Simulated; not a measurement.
## How settings change the result for liquid tetramethoxysilane at 280 K (105 atoms)

One fixed geometry of liquid tetramethoxysilane at 280 K (105 atoms) is solved on a ladder of settings. A setting counts as converged where the r.m.s. difference of forces stays under 1 % of the r.m.s. force.

Main program and level: unnamed code; Kohn-Sham DFT, PBE+D3(BJ), PAW (set soft_2), plane waves.

This is a report of a sequence of runs, with most program output left out.

## 1. Starting point

The cell holds 105 atoms: 20 C, 20 O, 5 Si and 60 H. Cell: a = 10.706 Å, b = 10.706 Å, c = 10.706 Å, α = 90.0°, β = 90.0°, γ = 90.0°. 5 tetramethoxysilane placed at random, at 1.03 g/cm³; overlaps pushed apart, then 10 ps at 430 K with MMFF94 bonds, angles, torsions, charges and radii (Halgren, J. Comput. Chem. 17, 490 (1996)) in harmonic and 12-6 forms. Snapshot after 20 ps at 280 K and fixed volume.

Limits known from the start: The network of contacts between molecules at the start is that of the classical potential that made the cell, and needn't be the one that DFT or experiment would give. The density was typed from a rule of thumb and may lie off the real one at this temperature. Only the Γ point is sampled, in a cell whose shortest periodic width is 11 Å.

## 2. Plane-wave single point

The first run fixes the reference, at a cutoff of 420 eV.

The input, input.yaml:

```yaml
crystal:
  lattice:
    - [10.70579, 0.0, 0.0]
    - [0.0, 10.70579, 0.0]
    - [0.0, 0.0, 10.70579]
  atoms:
    - { symbol: C, position: [0.63774, 0.9909, 0.3082] }
    - { symbol: O, position: [0.56559, 0.877, 0.3085] }
    - { symbol: Si, position: [0.60523, 0.7466, 0.23964] }
    - { symbol: O, position: [0.47944, 0.67873, 0.18032] }
    - { symbol: C, position: [0.41679, 0.73864, 0.08355] }
    - { symbol: O, position: [0.70019, 0.78128, 0.12338] }
    - { symbol: C, position: [0.82614, 0.73676, 0.13492] }
    - { symbol: O, position: [0.6657, 0.64921, 0.34353] }
    - { symbol: C, position: [0.56774, 0.5892, 0.41554] }
    - { symbol: H, position: [0.69287, 0.9983, 0.22155] }
    - { symbol: H, position: [0.57191, 0.06979, 0.32539] }
    - { symbol: H, position: [0.70589, 0.99625, 0.38214] }
    - { symbol: H, position: [0.47447, 0.75346, 0.99981] }
    - { symbol: H, position: [0.39303, 0.82875, 0.12131] }
    - { symbol: H, position: [0.3367, 0.68325, 0.05701] }
    - { symbol: H, position: [0.82225, 0.63208, 0.14136] }
    - { symbol: H, position: [0.86683, 0.77165, 0.22266] }
    - { symbol: H, position: [0.87838, 0.76608, 0.05691] }
    - { symbol: H, position: [0.60515, 0.52684, 0.48695] }
    - { symbol: H, position: [0.5079, 0.53016, 0.36236] }
    - { symbol: H, position: [0.52028, 0.67462, 0.46539] }
    - { symbol: C, position: [0.3029, 0.56766, 0.7366] }
    - { symbol: O, position: [0.43431, 0.57274, 0.74744] }
    - { symbol: Si, position: [0.49988, 0.46389, 0.83251] }
    - { symbol: O, position: [0.47038, 0.33083, 0.76801] }
    - { symbol: C, position: [0.56743, 0.29216, 0.6841] }
    - { symbol: O, position: [0.65166, 0.49098, 0.84038] }
    - { symbol: C, position: [0.70268, 0.59733, 0.78102] }
    - { symbol: O, position: [0.43815, 0.46198, 0.97225] }
    - { symbol: C, position: [0.47741, 0.35438, 0.03943] }
    - { symbol: H, position: [0.2597, 0.59295, 0.82619] }
    - { symbol: H, position: [0.27415, 0.6303, 0.66279] }
    - { symbol: H, position: [0.26694, 0.47642, 0.71232] }
    - { symbol: H, position: [0.5932, 0.35583, 0.60863] }
    - { symbol: H, position: [0.64328, 0.27466, 0.74869] }
    - { symbol: H, position: [0.52825, 0.20244, 0.64733] }
    - { symbol: H, position: [0.70907, 0.66781, 0.85136] }
    - { symbol: H, position: [0.79264, 0.57857, 0.7476] }
    - { symbol: H, position: [0.65111, 0.62889, 0.69975] }
    - { symbol: H, position: [0.46772, 0.37374, 0.13864] }
    - { symbol: H, position: [0.41542, 0.27577, 0.01625] }
    - { symbol: H, position: [0.57312, 0.32732, 0.02784] }
    - { symbol: C, position: [0.93526, 0.35288, 0.89181] }
    - { symbol: O, position: [0.99627, 0.27151, 0.97699] }
    - { symbol: Si, position: [0.90288, 0.15992, 0.01961] }
    - { symbol: O, position: [0.82748, 0.09738, 0.89684] }
    - { symbol: C, position: [0.714, 0.0325, 0.91956] }
    - { symbol: O, position: [0.98638, 0.04648, 0.08453] }
    - { symbol: C, position: [0.05865, 0.07372, 0.19557] }
    - { symbol: O, position: [0.80179, 0.21471, 0.1227] }
    - { symbol: C, position: [0.83654, 0.32161, 0.1964] }
    - { symbol: H, position: [0.98597, 0.45022, 0.88731] }
    - { symbol: H, position: [0.94581, 0.31357, 0.80018] }
    - { symbol: H, position: [0.83498, 0.37739, 0.92328] }
    - { symbol: H, position: [0.70339, 0.96438, 0.83728] }
    - { symbol: H, position: [0.72916, 0.98116, 0.00943] }
    - { symbol: H, position: [0.63825, 0.10276, 0.92193] }
    - { symbol: H, position: [0.11974, 0.99666, 0.20778] }
    - { symbol: H, position: [0.11559, 0.15405, 0.1954] }
    - { symbol: H, position: [0.99603, 0.07542, 0.27609] }
    - { symbol: H, position: [0.92643, 0.30822, 0.24149] }
    - { symbol: H, position: [0.83729, 0.40468, 0.14496] }
    - { symbol: H, position: [0.77089, 0.34411, 0.26488] }
    - { symbol: C, position: [0.95753, 0.4615, 0.49121] }
    - { symbol: O, position: [0.05757, 0.37761, 0.46414] }
    - { symbol: Si, position: [0.16847, 0.43681, 0.37525] }
    - { symbol: O, position: [0.10719, 0.48293, 0.24067] }
    - { symbol: C, position: [0.18424, 0.46223, 0.13403] }
    - { symbol: O, position: [0.2478, 0.55329, 0.43912] }
    - { symbol: C, position: [0.2386, 0.67352, 0.37907] }
    - { symbol: O, position: [0.25396, 0.3151, 0.33978] }
    - { symbol: C, position: [0.29842, 0.24718, 0.44876] }
    - { symbol: H, position: [0.00229, 0.53336, 0.55178] }
    - { symbol: H, position: [0.88625, 0.40951, 0.544] }
    - { symbol: H, position: [0.9259, 0.49658, 0.40473] }
    - { symbol: H, position: [0.27106, 0.50794, 0.1429] }
    - { symbol: H, position: [0.19457, 0.36501, 0.11711] }
    - { symbol: H, position: [0.13027, 0.49337, 0.06116] }
    [... 21 atom lines left out ...]
    - { symbol: H, position: [0.97545, 0.77082, 0.82463] }
    - { symbol: H, position: [0.11804, 0.75377, 0.89919] }
    - { symbol: H, position: [0.03224, 0.90007, 0.89137] }
    - { symbol: H, position: [0.981, 0.02134, 0.63483] }
    - { symbol: H, position: [0.09338, 0.06083, 0.51657] }
    - { symbol: H, position: [0.02139, 0.18779, 0.59465] }
kpoints:
  mp_grid: { grid: [1, 1, 1] }
hamiltonian:
  xc: pbe
  dispersion: d3bj
scf:
  occupations: { method: fermi_dirac, width: 0.05 }
output:
  forces: true
  stress: true
  populations: intrinsic
  dos:
    method: { smearing: { sigma: 0.08 } }
    de: 0.1
    projected: { site_lists: { C: [C], H: [H], O: [O], Si: [Si] } }
  eigenvalues: true
  write_density: true
  write_potential: true
  volumetric_format: npy
```

Launch:

```console
$ dft run input.yaml --threads 4 --pin off --max-ram 8192MiB --backend cpu --events-out ev --progress --plain --runs-dir out
```

It took 12 s on 4 threads of Arm Neoverse V2, shared host; peak memory 1.2 GiB.

The program notes that the exchange-correlation potential is rough where the density is thin.

The run gave:

```yaml
free_energy: -20515.6286 eV
free_energy_per_atom: -195.3869 eV/atom
scf_cycles: 9
pressure: 1.711 GPa
r_m_s_force_component: 0.7854 eV/Å
longest_force: 3.011 eV/Å
fermi_energy: 0.8763 eV
spacing_of_highest_filled_and_lowest_empty_level: 5.136 eV
```

The r.m.s. force component of 0.79 eV/Å and the pressure of 1.7 GPa set the scale for the differences below.

## 3. Functional revPBE+D3(BJ)

This functional strengthens the gradient correction of exchange, which tends to weaken binding against PBE. Besides, the parameters of the dispersion term change with the functional.

This step: Kohn-Sham DFT, revPBE+D3(BJ), PAW (set soft_2), plane waves.

input.yaml, the sections that differ from step 2:

```yaml
hamiltonian:
  xc: revpbe
  dispersion: d3bj
output:
  forces: true
  stress: true
  populations: true
  dos:
    method: { smearing: { sigma: 0.15 } }
    de: 0.1
    projected: { site_lists: { C: [C], H: [H], O: [O], Si: [Si] } }
  eigenvalues: true
# crystal, kpoints, scf: as in step 2
```

The job ended after 10 s (4 threads; peak memory 1.2 GiB).

Forces differ from the reference by 60 meV/Å r.m.s., 7.6 % of their size; the pressure by +0.41 GPa and the gap by +0.16 eV.

## 4. Functional HSE06+D3(BJ)

HSE06 mixes in a quarter of exact exchange at short range, which counters self-interaction, at a higher cost. Besides, the parameters of the dispersion term change with the functional.

This step: Kohn-Sham DFT, HSE06+D3(BJ), PAW (set soft_2), plane waves.

Edit input.yaml of step 3 so:

```diff
@@ -10,3 +10,3 @@
 hamiltonian:
-  xc: revpbe
+  xc: hse06
   dispersion: d3bj
```

The job ended after 2.1 min (4 threads; peak memory 2.6 GiB).

The program notes that the exchange threshold is loose for the stress and the SCF threshold is loose for the stress.

Forces differ from the reference by 200 meV/Å r.m.s., 26 % of their size; the pressure by -2.3 GPa and the gap by +1.5 eV. It took 2.1 min and 16 cycles; the reference's time can't be set against it, since the two runs asked for unlike analyses.

The run gave:

```
free energy                                      : -20517.2046 eV
free energy per atom                             : -195.4019 eV/atom
SCF cycles                                       : 16
pressure                                         : -0.5791 GPa
r.m.s. force component                           : 0.8089 eV/Å
longest force                                    : 3.12 eV/Å
Fermi energy                                     : 0.4222 eV
gap (highest filled to lowest empty level) : 6.674 eV
spilling of the projection                       : 0.01574
```

Length of the force by element:

```
element  coordination  atoms  mean length of the force (eV/Å)  spread  least  most
      C           all     20                             1.88   0.806  0.634  3.12
      H           all     60                             1.07   0.577  0.111  2.65
      O           all     20                             1.10   0.438  0.477  2.07
     Si           all      5                             1.04   0.302  0.653  1.47
```

Löwdin charges by element (they lack the spilled electrons, 0.042 e an atom on average):

```csv
element,coordination,atoms,mean charge (e),spread,least,most
C,all,20,-0.208,0.0159,-0.239,-0.169
H,all,60,0.192,0.0161,0.157,0.229
O,all,20,-0.601,0.0072,-0.615,-0.586
Si,all,5,1.81,0.0089,1.80,1.82
```

Density of states as counts of states in windows of 1 eV (from the Fermi level), total and the larger projections:

| from (eV) | to (eV) | total | O p | C p | H s |
| --- | --- | --- | --- | --- | --- |
| -14 | -13 | 0.3 | 0.0 | 0.0 | 0.1 |
| -13 | -11 | 0.0 | 0.0 | 0.0 | 0.0 |
| -11 | -10 | 10.0 | 4.0 | 2.5 | 1.3 |
| -10 | -9 | 26.6 | 11.2 | 8.8 | 3.6 |
| -9 | -8 | 34.6 | 11.5 | 14.8 | 6.8 |
| -8 | -7 | 46.8 | 15.4 | 20.5 | 9.3 |
| -7 | -6 | 2.0 | 0.7 | 0.8 | 0.4 |
| -6 | -5 | 11.1 | 5.4 | 2.3 | 2.3 |
| -5 | -4 | 40.2 | 23.2 | 6.7 | 7.7 |
| -4 | -3 | 28.7 | 20.8 | 2.9 | 4.3 |
| -3 | 3 | 0.0 | 0.0 | 0.0 | 0.0 |
| 3 | 4 | 2.7 | 0.0 | 0.2 | 1.0 |
| 4 | 5 | 18.3 | 0.5 | 2.9 | 4.3 |

Between -26 and -14 eV lie 80 more states.

The levels nearest the highest filled one (over half full), pooled over k-points and spins:

| level less the highest filled one (eV) | occupation |
| --- | --- |
| -0.222 | 2 |
| -0.173 | 2 |
| -0.143 | 2 |
| -0.0766 | 2 |
| -0.0509 | 2 |
| 0 | 2 |
| 6.67 | 0 |
| 7.39 | 0 |
| 7.45 | 0 |
| 7.54 | 0 |
| 7.61 | 0 |
| 7.75 | 0 |

## 5. Dispersion D3(BJ)+ATM

The three-body term is added to the pairwise D3(BJ) of the reference. Such a term doesn't depend on the density, so the levels stay.

This step: Kohn-Sham DFT, PBE+D3(BJ) with three-body term, PAW (set soft_2), plane waves.

Edit input.yaml of step 4 so:

```diff
@@ -10,4 +10,4 @@
 hamiltonian:
-  xc: hse06
-  dispersion: d3bj
+  xc: pbe
+  dispersion: d3bjatm
 scf:
@@ -17,3 +17,3 @@
   stress: true
-  populations: true
+  populations: intrinsic
   dos:
```

The job ended after 11 s (4 threads; peak memory 1.2 GiB; 42 s of CPU time).

Forces differ from the reference by 0.24 meV/Å r.m.s., 0.030 % of their size; the pressure by +0.048 GPa.

## 6. Cutoff 200 eV

The basis is cut, and this run measures the price in accuracy. It goes from 420 to 200 eV.

This step: Kohn-Sham DFT, PBE+D3(BJ), PAW (set soft_2), plane waves.

Edit input.yaml of step 5 so:

```diff
@@ -11,3 +11,3 @@
   xc: pbe
-  dispersion: d3bjatm
+  dispersion: d3bj
 scf:
@@ -17,3 +17,3 @@
   stress: true
-  populations: intrinsic
+  populations: true
   dos:
@@ -23 +23,3 @@
   eigenvalues: true
+basis:
+  ecutwfc: "200 eV"
```

Wall time 4.7 s (4 threads); peak memory 0.58 GiB.

The program notes that the cutoff lies under the one recommended for these potentials.

Forces differ from the reference by 649 meV/Å r.m.s., 83 % of their size, far over a tolerance of 1 %; the energy by +1714 meV/atom, the pressure by +3.1 GPa and the gap by -0.16 eV. The setting is coarser than the default on purpose.

## 7. A run with a doubtful setting

A doubtful change is made on purpose, to see how the program answers.

input.yaml, the sections that differ from step 6:

```yaml
crystal:
  lattice:
    - [20.23101078, 0.0, 0.0]
    - [0.0, 20.23101078, 0.0]
    - [0.0, 0.0, 20.23101078]
  atoms:
    [... the 105 atom lines of step 2 ...]
scf:
  occupations: { method: fermi_dirac, width: 0.05 }
  max_iter: 50
output:
  forces: true
# kpoints, hamiltonian: as in step 6
# basis: removed
```

The job ended after 60 s (4 threads; peak memory 6.5 GiB).

The SCF closed, but on a changed input, so its numbers are not taken as the system's.

The fault in the input: a lattice typed in bohr (crystal.lattice). The fix is to type the lattice in Å.

Against the plane-wave single point:

```
r.m.s. difference of force components : 1734 meV/Å
longest difference of force vectors   : 6146 meV/Å
force difference over r.m.s. force    : 220.8 %
```

## 8. Cost against change

Differences are against the plane-wave reference (Kohn-Sham DFT, PBE+D3(BJ), PAW (set soft_2), plane waves), whose r.m.s. force component is 0.785 eV/Å. Energies are set beside the reference only for runs with its functional, potentials and electron count. The program adds a Pulay correction for the finite basis to its stress, so pressure follows the cutoff otherwise than in a code without one. Times are for 4 threads of Arm Neoverse V2, shared host. The reference's time includes grids, which some other runs skip.

```
                     run  Δ force, r.m.s. (meV/Å)  share of r.m.s. force (%)  Δ energy (meV/atom)  Δ pressure (GPa)  Δ gap (eV)  cycles     time  host memory (GiB)
               reference                        -                          -                    -                 -           -       9     12 s                1.2
functional revPBE+D3(BJ)                     59.7                       7.61                    -             0.415       0.162       9     10 s                1.2
 functional HSE06+D3(BJ)                      200                       25.5                    -             -2.29        1.54      16  2.1 min                2.6
   dispersion D3(BJ)+ATM                    0.238                     0.0303                    -            0.0476           0       9     11 s                1.2
           cutoff 200 eV                      649                       82.7                 1714              3.11      -0.163      10    4.7 s               0.58
```

(Continued in part 2 of 2.)

[Logs are printed without paths, hosts, clocks, repeated set-up lines and the standing remarks that a program may print on its own settings, such as how far it seeks lower states.]

[Hosts, paths, dates, database ids (printed as entryN), source tags and the programs' standing remarks are cut or masked in the printed files.]

[The MMFF94 radii named for the starting cell were scaled by 0.96; in molecules described by MMFF94, hydrogen bound to N, O or S took a small fixed 12-6 site in their place.]
